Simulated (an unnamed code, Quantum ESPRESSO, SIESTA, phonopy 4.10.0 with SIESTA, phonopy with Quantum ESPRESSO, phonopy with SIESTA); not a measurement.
# KBr: heat capacity C_V against temperature, fitted and tested on a withheld row

System: KBr, 1 K and 1 Br in the cell, space group Pm-3m. Cell as run: a = 3.833, b = 3.833, c = 3.833 Å, angles 90.0, 90.0, 90.0°, 2 atoms.

Method: DFT LDA, numerical atomic orbitals (DZP), PseudoDojo norm-conserving pseudopotentials converted to PSML (phonopy 4.10.0 with SIESTA 5.4.2). Settings shared by all rows: grid guard on, DZP basis, cutoff 800 Ry, orbital energy shift 0.002 Ry, smearing width 0.01 eV, 3×3×3 k-mesh, 2×2×2 supercell, displacement 0.01 Å, n displaced cells 2. These are harmonic frequencies at zero temperature: anharmonic shifts and linewidths and thermal expansion are left out. The q mesh stands for a supercell only 7.7 Å across, so branches between the solved wavevectors are rough. The structure comes from a database and need not be the phase that is stable at ambient conditions.

Harmonic thermodynamic functions per atom, summed by phonopy over a mesh off the zone centre; melting is ignored.

Computed values, one withheld:

```csv
temperature (K),heat capacity C_V (J/mol-atom/K)
0,0.00
50,12.04
100,20.19
200,23.60
300,24.33
400,24.60
500,?
600,24.79
700,24.83
800,24.86
900,24.87
1000,24.89
```

**Question.** Choose a law, fit it, and give the withheld heat capacity C_V (temperature = 500 K).

**Law.** At high temperature the harmonic heat capacity approaches 3R as C_V = 3R (1 − Θ²/20T² + b/T⁴), a parabola in 1/T², with Θ the second-moment Debye temperature. Only rows above 0.85 × 3R are used. In symbols, C_V = c0 + c1 w + c2 w², w = 10⁴/T², with heat capacity C_V in J/mol-atom/K.

**Fit.** Least squares on 8 rows gives c0 = 24.9447, c1 = -5.6197 and c2 = 0.95997.

```csv
temperature (K),w,computed,fit,computed − fit
200,0.25,23.60,23.600,0.000
300,0.11111,24.33,24.332,-0.002
400,0.0625,24.60,24.597,0.003
600,0.027778,24.79,24.789,0.001
700,0.020408,24.83,24.830,0.000
800,0.015625,24.86,24.857,0.003
900,0.012346,24.87,24.875,-0.005
1000,0.01,24.89,24.889,0.001
```

The intercept, 24.94, stands against 3R = 24.94 J/(mol K). From the linear term, Θ = √(−20 × 10⁴ c1 / c0) = 212 K.

**Prediction.** At temperature = 500 K, w = 0.04, so the law predicts 24.721 J/mol-atom/K. The computed value is 24.72 J/mol-atom/K, within one unit of its last digit of the prediction. The row lies between fitted rows, so this is an interpolation. The miss is of the size of the rounding of the printed values.

Measured cost: 28 min on 4 threads of Intel Xeon at 2.50GHz (Skylake/Cascade Lake), shared host (SIESTA, forces on displaced supercells, LDA, KBr, 2 atoms in the unit cell, k-mesh 3×3×3, basis DZP, supercell 2×2×2).

[Host names and launcher messages were left out of these logs when they were recorded.]

[Logs are printed without paths, hosts, clocks, repeated set-up lines and the standing remarks that a program may print on its own settings, such as how far it seeks lower states.]

[Hosts, paths, dates, database ids (printed as entryN), source tags and the programs' standing remarks are cut or masked in the printed files.]

[This study's Quantum ESPRESSO runs used version 7.5.]
